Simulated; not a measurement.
**Spin Hamiltonian of Mn²⁺ on a Zn site in ZnGeAs2 from first principles**

Wanted: g, the zero-field splitting and the hyperfine couplings of Mn²⁺ on a Zn site in ZnGeAs2.

Program: an electronic-structure code. Level of theory: DFT, PBE+U, plane-wave PAW, PAW set soft_2, collinear spin, scalar-relativistic. Results are calculated unless marked as measured.

The database entry behind the starting cell differs from later determinations by our own check (old inner coordinate), so it need not match the best structure at ambient conditions.

**1. Starting point**

The cell holds 16 atoms: 1 Mn, 8 As, 4 Ge and 3 Zn. Its edges and angles: a = 5.670 Å, b = 5.670 Å, c = 11.150 Å, α = 90.0°, β = 90.0°, γ = 90.0°. It derives from ZnGeAs2. Nearest the centre at fractional (0.500, 0.000, 0.250): Mn1 at 0.00 Å, As2 at 2.49 Å, As7 at 2.49 Å, As5 at 2.49 Å, As8 at 2.49 Å, Zn15 at 3.98 Å, Zn16 at 3.98 Å, Ge12 at 3.98 Å.

**2. Relaxing the centre**

The centre doesn't fit the host's site exactly, and g and the couplings hang on its bond lengths, so the atoms are relaxed first in the fixed host cell.

input.yaml

```yaml
crystal:
  lattice:
    - [-5.67, 0.0, 0.0]
    - [0.0, 5.67, 0.0]
    - [0.0, 0.0, -11.15]
  atoms:
    - { symbol: Mn, position: [0.5, 0.0, 0.25], spin: 5.0 }
    - { symbol: As, position: [0.25, 0.264, 0.125] }
    - { symbol: As, position: [0.75, 0.764, 0.625] }
    - { symbol: As, position: [0.264, 0.75, 0.875] }
    - { symbol: As, position: [0.764, 0.25, 0.375] }
    - { symbol: As, position: [0.25, 0.236, 0.625] }
    - { symbol: As, position: [0.75, 0.736, 0.125] }
    - { symbol: As, position: [0.236, 0.75, 0.375] }
    - { symbol: As, position: [0.736, 0.25, 0.875] }
    - { symbol: Ge, position: [0.0, 0.5, 0.25] }
    - { symbol: Ge, position: [0.5, 0.0, 0.75] }
    - { symbol: Ge, position: [0.5, 0.5, 0.0] }
    - { symbol: Ge, position: [0.0, 0.0, 0.5] }
    - { symbol: Zn, position: [0.0, 0.5, 0.75] }
    - { symbol: Zn, position: [0.5, 0.5, 0.5] }
    - { symbol: Zn, position: [0.0, 0.0, 0.0] }
magnetization:
  spin_polarized: true
kpoints:
  mp_grid: { grid: [2, 2, 1] }
scf:
  lower_state_search: "off"
  occupations: { method: fermi_dirac, width: 0.01 }
hamiltonian:
  xc: pbe
  hubbard: [{ species: Mn, l: d, u_eff: 4 }]
output:
  efg:
    contact_densities: true
    quadrupole_moments_barn: { Mn: 0.33, As: 0.311, Ge: -0.196, Zn: 0.122 }
  forces: true
relax:
  f_tol: 0.03
  max_steps: 40
```

Launch:

```bash
$ dft run input.yaml --threads 8 --pin off --max-ram 16384MiB --backend cpu --events-out ev --progress --plain --runs-dir out
```

Numbers of over 12 decimals in the logs are rounded to 6 here.

The program printed:

```text
[...]
Engine: dft, aarch64-unknown-linux-gnu
Pseudopotentials: kind: paw
Pseudopotential: Mn, paw, valence charge 15, recommended cutoff 420 eV (normal), Mn.paw
Pseudopotential: As, paw, valence charge 15, recommended cutoff 420 eV (normal), As.paw
Pseudopotential: Ge, paw, valence charge 14, recommended cutoff 420 eV (normal), Ge.paw
Pseudopotential: Zn, paw, valence charge 12, recommended cutoff 420 eV (normal), Zn.paw
Functional definition: PBE
  parameter kappa = 0.804
  parameter beta = 0.066725
  exchange = pbe_x(kappa = kappa, mu = beta*pi^2/3)
  correlation = pbe_c(beta = beta)
Crystal: 16 atoms, lattice volume = 358.460 Å³
Basis set: ecut = 420 eV, 7017 PW (Γ), exchange–correlation on 80×80×150 points (8 copies of the dense FFT grid, shifted against one another)
Bands: 140, of which v1, the nominal top of the filled ones, is band 114 counted from 1 (113 counted from 0)
Symmetry: 4 space group operations
Space group: P-4 (ITA 81), of the structure as read, at distance tolerance 7.1e-5 Å
Magnetic group: BNS 81.33 (UNI 693), of the structure as read, at distance tolerance 7.1e-5 Å
k-points: 3 of 4
Non-local potential: Mn, projectors of the file, l = 0: 3, l = 1: 2, l = 2: 3, l = 3: 1
Non-local potential: As, projectors of the file, l = 0: 2, l = 1: 2, l = 2: 3, l = 3: 1
Non-local potential: Ge, projectors of the file, l = 0: 2, l = 1: 2, l = 2: 3, l = 3: 1
Non-local potential: Zn, projectors of the file, l = 0: 2, l = 1: 2, l = 2: 3, l = 3: 1
PAW form: soft (Blöchl's): semilocal exchange-correlation on the pseudo side does not see the compensation charge
[...]
atom  16  Zn     0.00000000    -0.00000000     0.01148943
  max |Σ_I F_I| component: 4.96e-18 eV/Å
--- PAW observables at the nuclei: V_zz in 10²¹ V/m², potentials from the cell's mean, atoms counted from 1 ---
  atom   1  Mn V_zz =    +0.731130   η = 0.0000   by run symmetry: allowed   C_q = +5.8340 MHz
            electrostatic potential = -3027.805175 V   contact ρ = 87792.024860 e/Å³   contact ρ_s (e/Å³): all electrons -1.830888, valence +7.118740
[...]
atom  10  Ge V_zz =    -0.995735   η = 0.0000   by run symmetry: allowed   C_q = +4.7190 MHz
            electrostatic potential = -4320.840487 V   contact ρ = 210249.881481 e/Å³   contact ρ_s (e/Å³): all electrons +0.843451, valence +0.828088
[...]
Occupation matrices written to <dir>
--- Relaxed structure (4 steps of the walk, 4 accepted, 0 SCFs on fresh bases) ---
  F+E_penalty+E_count = -69884.08309518 eV   max|allowed force component| = 2.891e-2 eV/Å
  atoms:
    - { symbol: Mn, position: [0.500000, 0, 0.25] }
    - { symbol: As, position: [0.244924, 0.257972, 0.121440] }
    - { symbol: As, position: [0.749021, 0.751914, 0.625935] }
    - { symbol: As, position: [0.251914, 0.750979, 0.874065] }
    - { symbol: As, position: [0.757972, 0.255076, 0.378560] }
    - { symbol: As, position: [0.250979, 0.248086, 0.625935] }
    - { symbol: As, position: [0.755076, 0.742028, 0.121440] }
    - { symbol: As, position: [0.242028, 0.744924, 0.378560] }
    - { symbol: As, position: [0.748086, 0.249021, 0.874065] }
    - { symbol: Ge, position: [0, 0.500000, 0.25] }
    - { symbol: Ge, position: [0.500000, 0, 0.75] }
    - { symbol: Ge, position: [0.500000, 0.500000, -0.00219944] }
    - { symbol: Ge, position: [-1.6360814537981954e-19, 0, 0.502199] }
    - { symbol: Zn, position: [0, 0.500000, 0.75] }
    - { symbol: Zn, position: [0.500000, 0.500000, 0.501737] }
    - { symbol: Zn, position: [2.661009824476247e-19, 0, -0.00173699] }
[key lines of the parts left out:]
SCF converged after 4 iterations
Magnetization: 5.0000 μB (116.0000 up, 111.0000 down)
Free energy (F): -69884.083095 eV
Fermi energy:    8.859497 eV
```

Run time: 13 s. Hardware: 8 threads of Arm Neoverse V1, shared host; peak memory 1.6 GiB; 88 s of CPU time.

Relaxation path:

```tsv
step	energy less that of the first step (eV)	largest force component (eV/Å)
1	0.0000	0.7439
2	-0.1635	0.1265
3	-0.1686	0.0290
4	-0.1686	0.0289
```

Forces are held to the 4 operations that the run works with; a distortion that breaks them can't arise in this run.

The atoms that moved most (Å):

```tsv
atom	dx	dy	dz	length
As4	0.069	0.006	0.010	0.070
As3	0.006	-0.069	-0.010	0.070
As6	-0.006	0.069	-0.010	0.070
As9	-0.069	-0.006	0.010	0.070
As8	-0.034	-0.029	-0.040	0.060
As5	0.034	0.029	-0.040	0.060
As2	0.029	-0.034	0.040	0.060
As7	-0.029	0.034	0.040	0.060
```

The relaxation ends 11 meV an atom lower, with a largest force component of 0.029 eV/Å.

**3. Ground state and spin-orbit pass**

One collinear run gives the spin density, also at the nuclei; a second pass then couples the two spin channels by spin-orbit coupling for several directions of the moment, which gives orbital moments and direction energies. U = 4 eV on Mn is meant to offset the tendency of semilocal functionals to spread the spin.

input.yaml

```yaml
crystal:
  lattice:
    - [-5.67, 0.0, 0.0]
    - [0.0, 5.67, 0.0]
    - [0.0, 0.0, -11.15]
  atoms:
    - { symbol: Mn, position: [0.5, 0.0, 0.25], spin: 4.23 }
    - { symbol: As, position: [0.2449240687, 0.2579717633, 0.1214400164] }
    - { symbol: As, position: [0.7490213852, 0.751914471, 0.6259352771] }
    - { symbol: As, position: [0.251914471, 0.7509786148, 0.8740647229] }
    - { symbol: As, position: [0.7579717633, 0.2550759313, 0.3785599836] }
    - { symbol: As, position: [0.2509786148, 0.248085529, 0.6259352771] }
    - { symbol: As, position: [0.7550759313, 0.7420282367, 0.1214400164] }
    - { symbol: As, position: [0.2420282367, 0.7449240687, 0.3785599836] }
    - { symbol: As, position: [0.748085529, 0.2490213852, 0.8740647229] }
    - { symbol: Ge, position: [0.0, 0.5, 0.25] }
    - { symbol: Ge, position: [0.5, 0.0, 0.75] }
    - { symbol: Ge, position: [0.5, 0.5, -0.0021994354] }
    - { symbol: Ge, position: [0.0, 0.0, 0.5021994354] }
    - { symbol: Zn, position: [0.0, 0.5, 0.75] }
    - { symbol: Zn, position: [0.5, 0.5, 0.5017369947] }
    - { symbol: Zn, position: [0.0, 0.0, -0.0017369947] }
magnetization:
  spin_polarized: true
kpoints:
  mp_grid: { grid: [3, 3, 2] }
scf:
  lower_state_search: "off"
  occupations: { method: fermi_dirac, width: 0.01 }
hamiltonian:
  xc: pbe
  hubbard: [{ species: Mn, l: d, u_eff: 4 }]
output:
  efg:
    contact_densities: true
    quadrupole_moments_barn: { Mn: 0.33, As: 0.311, Ge: -0.196, Zn: 0.122 }
  forces: true
  eigenstates:
    nscf_kmesh: { grid: [3, 3, 2] }
    top_band: c131
    magnetocrystalline_anisotropy:
      directions: [[1, 0, 0], [0, 1, 0], [0, 0, 1], [1, 1, 0], [1, 0, 1], [0, 1, 1]]
# [... lines on directions and stored grids left out ...]
```

The program printed:

```text
[...]
Crystal: 16 atoms, lattice volume = 358.460 Å³
Basis set: ecut = 420 eV, 7017 PW (Γ), exchange–correlation on 80×80×150 points (8 copies of the dense FFT grid, shifted against one another)
Bands: 139, of which v1, the nominal top of the filled ones, is band 114 counted from 1 (113 counted from 0)
[... 1 set-up line as in the run before ...]
[...]
k-points: 6 of 18
[...]
Starting moments: Σ|m| = 4.23 μB on 1 of 16 sites
[...]
SCF iter   1: F=—  HF=-69893.425148 eV  |F-HF|=—  |Δ(HF+E_count)|=         —  Δρ=1.34e-1 (↑3.58e-2 ↓1.34e-1)  dr2=2.01e2  dr2_m=8.97e0  M=1.716 μB ∫|m|=1.771 μB  β_m=0.30  ethr=3.10e-3  ⟨swp⟩=6.0  Hψ=5683  notcnv=0  defer=2
[...]
spin=Collinear: Kerker preconditioning applied to the charge; magnetization (m = ρ↑ − ρ↓) channel mixes plain (no charge-response kernel on spin).
SCF iter   2: F=—  HF=-69888.496264 eV  |F-HF|=—  |Δ(HF+E_count)|=    4.93e0  Δρ=3.91e-2 (↑3.91e-2 ↓3.34e-2)  dr2=1.52e1  dr2_m=1.30e-1  M=4.993 μB ∫|m|=5.072 μB  β_m=0.30  ethr=3.10e-3  ⟨swp⟩=4.0  Hψ=3591  notcnv=0  defer=228
[...]
SCF iter  14: F=-69885.411772 eV  HF=-69885.411772 eV  |F-HF|=1.93e-8  |Δ(HF+E_count)|=   3.04e-7  Δρ=1.42e-6 (↑1.42e-6 ↓1.00e-6)  dr2=2.09e-8  dr2_m=6.61e-10  M=5.000 μB ∫|m|=5.141 μB  ethr=4.41e-11  ⟨swp⟩=14.1  Hψ=11956  notcnv=0
SCF 1 converged in 14 iterations: F = -69885.411772 eV  dr2 = 2.09e-8
[...]
NSCF: frozen V_eff on 6 k-points
Magnetocrystalline anisotropy: 0 of 6 k-points coupled
Magnetocrystalline anisotropy: 6 of 6 k-points coupled
SCF converged after 14 iterations
Magnetization: 5.0000 μB (116.0000 up, 111.0000 down)
Absolute magnetization: 5.1417 μB (∫|ρ↑−ρ↓|, with the PAW one-centre terms)
[...]
Per-site moments (μB) at R_I (Å): [(4.263116, 1.034214), (-0.0082608, 0.999111), (0.00919263, 1.000756), (0.00919263, 1.000756), (-0.0082608, 0.999111), (0.00919263, 1.000756), (-0.0082608, 0.999111), (-0.0082608, 0.999111), (0.00919263, 1.000756), (0.020721, 0.999111), (0.0066477, 1.000756), (0.012480, 0.999869), (0.012480, 0.999869), (0.000961352, 1.008632), (0.00699504, 1.006323), (0.00699504, 1.006323)]
Free energy (F): -69885.411772 eV
[...]
Internal energy: -69885.411771 eV  (E = F + TS)
E sigma→0 (E₀):  -69885.411771 eV
Entropy (-TS):   -0.000001 eV (-0.000 meV/atom)
Fermi energy:    8.828738 eV
[...]
--- Forces (eV/Å), atoms counted from 1 ---
  atom   1  Mn     0.00000000    -0.00000000    -0.00000000
  atom   2  As     0.03630709    -0.08181226     0.01954362
  atom   3  As     0.00366582    -0.10228215    -0.00688248
  atom   4  As     0.10228215     0.00366582     0.00688248
  atom   5  As     0.08181226     0.03630709    -0.01954362
  atom   6  As    -0.00366582     0.10228215    -0.00688248
  atom   7  As    -0.03630709     0.08181226     0.01954362
  atom   8  As    -0.08181226    -0.03630709    -0.01954362
  atom   9  As    -0.10228215    -0.00366582     0.00688248
  atom  10  Ge     0.00000000    -0.00000000    -0.00000000
  atom  11  Ge     0.00000000     0.00000000    -0.00000000
  atom  12  Ge     0.00000000    -0.00000000     0.02986464
  atom  13  Ge     0.00000000     0.00000000    -0.02986464
  atom  14  Zn     0.00000000    -0.00000000    -0.00000000
  atom  15  Zn     0.00000000     0.00000000    -0.00671444
  atom  16  Zn     0.00000000     0.00000000     0.00671444
  max |Σ_I F_I| component: 6.81e-16 eV/Å
[...]
atom   1  Mn V_zz =    +0.825873   η = 0.0000   by run symmetry: allowed   C_q = +6.5899 MHz
[...]
atom  10  Ge V_zz =    -0.198877   η = 0.0000   by run symmetry: allowed   C_q = +0.9425 MHz
[...]
atom  12  Ge V_zz =    +0.675292   η = 0.7246   by run symmetry: allowed   C_q = -3.2004 MHz
[...]
atom  13  Ge V_zz =    +0.675292   η = 0.7246   by run symmetry: allowed   C_q = -3.2004 MHz
[...]
atom  15  Zn V_zz =    +1.104346   η = 0.4957   by run symmetry: allowed   C_q = +3.2578 MHz
[...]
atom  16  Zn V_zz =    +1.104346   η = 0.4957   by run symmetry: allowed   C_q = +3.2578 MHz
[...]
--- Band table (eV; the first three rows and the last of 12) ---
[...]
Occupation matrices written to <dir>
```

It took 2.4 min on 8 threads; peak memory 4.6 GiB.

The cell carries 5.00 μB, S = 5/2. Mn (atom 1) has 4 As at 2.51 Å round it and 4.26 μB in its sphere.

From the anisotropy table, summed over the spheres:

```tsv
direction	energy (meV)	orbital moment (μB)	on atom 1 (μB)
[1 0 0]	0.0000	0.0023	0.0033
[0 1 0]	0.0000	0.0023	0.0033
[0 0 1]	-0.0366	0.0026	0.0042
[1 1 0]	0.0001	0.0023	0.0033
[1 0 1]	-0.0183	0.0024	0.0038
[0 1 1]	-0.0183	0.0024	0.0038
```

With g(n) = 2.0023 + L(n)/S, L and S summed over the cell's ions (S = 5/2), fitted to a symmetric tensor and averaged over the point group, the principal values are:

g = 2.0033, isotropic.

The direction energies, fitted to a tensor and divided by S(S − 1/2), give D = -0.059 cm⁻¹ (-1.77 GHz).

Isotropic hyperfine couplings from the spin density at the nuclei:

```tsv
atom	nucleus	atoms with this value	A_iso (MHz)
1	⁵⁵Mn	1	-52.0
3	⁷⁵As	4	7.5
2	⁷⁵As	4	5.8
10	⁷³Ge	1	-5.2
15	⁶⁷Zn	2	3.9
12	⁷³Ge	2	-3.7
11	⁷³Ge	1	-2.1
14	⁶⁷Zn	1	-0.1
```

The ion's own value rests on core polarisation and comes out too small in this program at this level. Outer atoms feel several images of the centre.

**4. The ladder**

No level is known beforehand to be right for these quantities, so the functional, U, numerical settings and the datasets are varied. All functionals run on PAW datasets made for PBE. Left out: PBE and LDA, where the moment isn't a whole number.

Times are on 8 threads of Arm Neoverse V1, shared host.

```tsv
run	mesh	time	moment (μB)	g₁	g₂	g₃	D (MHz)	A_iso ⁵⁵Mn (MHz)	A_iso ⁷⁵As (MHz)	A_iso ⁷⁵As (MHz)
PBE+U Mn 4 eV	3×3×2	2.4 min	5.00	2.0032	2.0032	2.0033	-1769	-52.0	7.5	5.8
PBE+U Mn 2 eV	3×3×2	2.4 min	5.00	2.0046	2.0046	2.0051	-3379	-52.5	10.0	9.7
PBE+U Mn 6 eV	3×3×2	2.3 min	5.00	2.0022	2.0023	2.0023	-907	-51.0	5.7	2.0
r2SCAN	3×3×2	2.1 min	5.00	2.0035	2.0035	2.0039	-3064	-16.6	11.9	13.8
PBE+U Mn 4 eV, 50 % more empty bands	3×3×2	2.8 min	5.00	2.0031	2.0031	2.0032	-1777	-52.0	7.5	5.8
PBE+U Mn 4 eV, cutoff 750 eV	3×3×2	3.6 min	5.00	2.0032	2.0032	2.0033	-1767	-51.8	7.5	5.8
PBEsol+U Mn 4 eV	3×3×2	2.4 min	5.00	2.0030	2.0030	2.0034	-750	-56.7	7.6	3.6
PBE+U Mn 4 eV, JTH datasets	3×3×2	5.8 min	5.00	2.0032	2.0032	2.0033	-1704	-50.2	7.6	5.7
HSE06	2×2×1	2.1 min	5.00	-	-	-	-	-108.6	2.6	2.1
```

**5. A run with a fault**

One setting is now spoilt on purpose, to see whether the program objects and how far the results move.

input.yaml

```yaml
crystal:
  lattice:
    - [-5.67, 0.0, 0.0]
    - [0.0, 5.67, 0.0]
    - [0.0, 0.0, -11.15]
  atoms:
    - { symbol: Mn, position: [0.5, 0.0, 0.25], spin: 5.0 }
    - { symbol: As, position: [0.25, 0.264, 0.125] }
    - { symbol: As, position: [0.75, 0.764, 0.625] }
    - { symbol: As, position: [0.264, 0.75, 0.875] }
    - { symbol: As, position: [0.764, 0.25, 0.375] }
    - { symbol: As, position: [0.25, 0.236, 0.625] }
    - { symbol: As, position: [0.75, 0.736, 0.125] }
    - { symbol: As, position: [0.236, 0.75, 0.375] }
    - { symbol: As, position: [0.736, 0.25, 0.875] }
    - { symbol: Ge, position: [0.0, 0.5, 0.25] }
    - { symbol: Ge, position: [0.5, 0.0, 0.75] }
    - { symbol: Ge, position: [0.5, 0.5, 0.0] }
    - { symbol: Ge, position: [0.0, 0.0, 0.5] }
    - { symbol: Zn, position: [0.0, 0.5, 0.75] }
    - { symbol: Zn, position: [0.5, 0.5, 0.5] }
    - { symbol: Zn, position: [0.0, 0.0, 0.0] }
magnetization:
  spin_polarized: true
kpoints:
  mp_grid: { grid: [3, 3, 2] }
scf:
  lower_state_search: "off"
  occupations: { method: fermi_dirac, width: 0.01 }
hamiltonian:
  xc: pbe
  hubbard: [{ species: Mn, l: d, u_eff: 4 }]
output:
  efg:
    contact_densities: true
    quadrupole_moments_barn: { Mn: 0.33, As: 0.311, Ge: -0.196, Zn: 0.122 }
  forces: true
  eigenstates:
    nscf_kmesh: { grid: [3, 3, 2] }
    top_band: c131
    magnetocrystalline_anisotropy:
      directions: [[1, 0, 0], [0, 1, 0], [0, 0, 1], [1, 1, 0], [1, 0, 1], [0, 1, 1]]
```

The program printed:

```text
[...]
Crystal: 16 atoms, lattice volume = 358.460 Å³
Basis set: ecut = 420 eV, 7017 PW (Γ), exchange–correlation on 80×80×150 points (8 copies of the dense FFT grid, shifted against one another)
Bands: 140, of which v1, the nominal top of the filled ones, is band 114 counted from 1 (113 counted from 0)
[... 1 set-up line as in the run before ...]
[...]
k-points: 6 of 18
[...]
Starting moments: Σ|m| = 5 μB on 1 of 16 sites
[...]
SCF iter   1: F=—  HF=-69890.971447 eV  |F-HF|=—  |Δ(HF+E_count)|=         —  Δρ=1.16e-1 (↑2.56e-2 ↓1.16e-1)  dr2=1.36e2  dr2_m=8.17e0  M=2.223 μB ∫|m|=2.450 μB  β_m=0.30  ethr=3.10e-3  ⟨swp⟩=6.0  Hψ=5803  notcnv=0
[...]
atom   5  As     0.39975208     0.34763288    -0.32178678
  atom   6  As    -0.00776114     0.85685280    -0.00862593
  atom   7  As    -0.34763288     0.39975208     0.32178678
  atom   8  As    -0.39975208    -0.34763288    -0.32178678
[...]
atom  13  Ge     0.00000000     0.00000000    -0.02824398
  atom  14  Zn     0.00000000     0.00000000    -0.00000000
  atom  15  Zn     0.00000000     0.00000000    -0.02638129
  atom  16  Zn     0.00000000     0.00000000     0.02638129
  max |Σ_I F_I| component: 8.87e-16 eV/Å
[...]
atom   1  Mn V_zz =    +1.461611   η = 0.0000   by run symmetry: allowed   C_q = +11.6627 MHz
[...]
atom  10  Ge V_zz =    +0.131267   η = 0.0000   by run symmetry: allowed   C_q = -0.6221 MHz
[...]
atom  13  Ge V_zz =    +0.281264   η = 0.8067   by run symmetry: allowed   C_q = -1.3330 MHz
[...]
--- Band table (eV; the first three rows and the last of 12) ---
[...]
Occupation matrices written to <dir>
[key lines of the parts left out:]
SCF converged after 17 iterations
Magnetization: 5.0000 μB (116.0000 up, 111.0000 down)
Free energy (F): -69885.194132 eV
Fermi energy:    8.819423 eV
```

The job ended after 2.4 min (8 threads; peak memory 4.5 GiB).

The run ends without an error, and it is unsound (the atoms round the centre were not relaxed): g averages 2.0035 against 2.0033 and A_iso on Mn (atom 1) is -53.1 MHz against -52.0. The fix: relax the neighbours first.

**6. Outcome**

```yaml
spin: S = 5/2 on Mn (as for Mn²⁺ high-spin d⁵), 4 As at 2.51 Å
g: 2.0033 (mean; the three values lie within 0.0002)
d: -0.059 cm⁻¹ (-1.77 GHz)
a_iso_on_mn_atom_1: -52.0 MHz (⁵⁵Mn), unsettled: -108.6 to -16.6 over the runs
a_iso_on_as_atom_3: 7.5 MHz (⁷⁵As), unsettled: 2.6 to 11.9 over the runs
a_iso_on_as_atom_2: 5.8 MHz (⁷⁵As), unsettled: 2.0 to 13.8 over the runs
a_iso_on_ge_atom_10: -5.2 MHz (⁷³Ge), unsettled: -8.0 to -4.4 over the runs
```

In words: Mn²⁺ on a Zn site in ZnGeAs2 has S = 5/2 and g = 2.0033 (mean; the three values lie within 0.0002), with D = -0.059 cm⁻¹ (-1.77 GHz) (PBE+U Mn 4 eV); the run puts the contact coupling on Mn at -52 MHz. The shift from the free-electron value is small, as for a half-filled shell without orbital momentum. D < 0: the spin prefers the main axis. The mean g shift is +0.002 at U = 2 eV, +0.001 at U = 4 eV and -0.000 at U = 6 eV. The changes tried in the number of bands and cutoff move g by 0.0002 at most. Over the levels the principal g values move by up to 0.0028. Other datasets (JTH, at their own cutoff of 1350 eV) move it by 0.0001. The hybrid run has a coarser mesh, so its couplings may mix the effects of exchange and sampling. Over the levels whose D holds up it spans -0.113 cm⁻¹ (-3.38 GHz) to -750 MHz. Orbital moments are counted in the atomic spheres alone. The contact coupling of a d ion comes from core polarisation, which the runs underestimate, at times by more than half, by the functional and perhaps by the program's treatment of the core; the orbital part of the hyperfine coupling isn't included. One centre in a small periodic cell, at rest at 0 K.

[Logs are printed without paths, hosts, clocks, repeated set-up lines and the standing remarks that a program may print on its own settings, such as how far it seeks lower states.]

[Hosts, paths, dates, database ids (printed as entryN), source tags and the programs' standing remarks are cut or masked in the printed files.]

[A later check with an all-electron program, on Mn²⁺ in one crystal, gave about the same coupling, so for Mn the shortfall against experiment is probably not the program's treatment of the core; other ions were not checked so.]
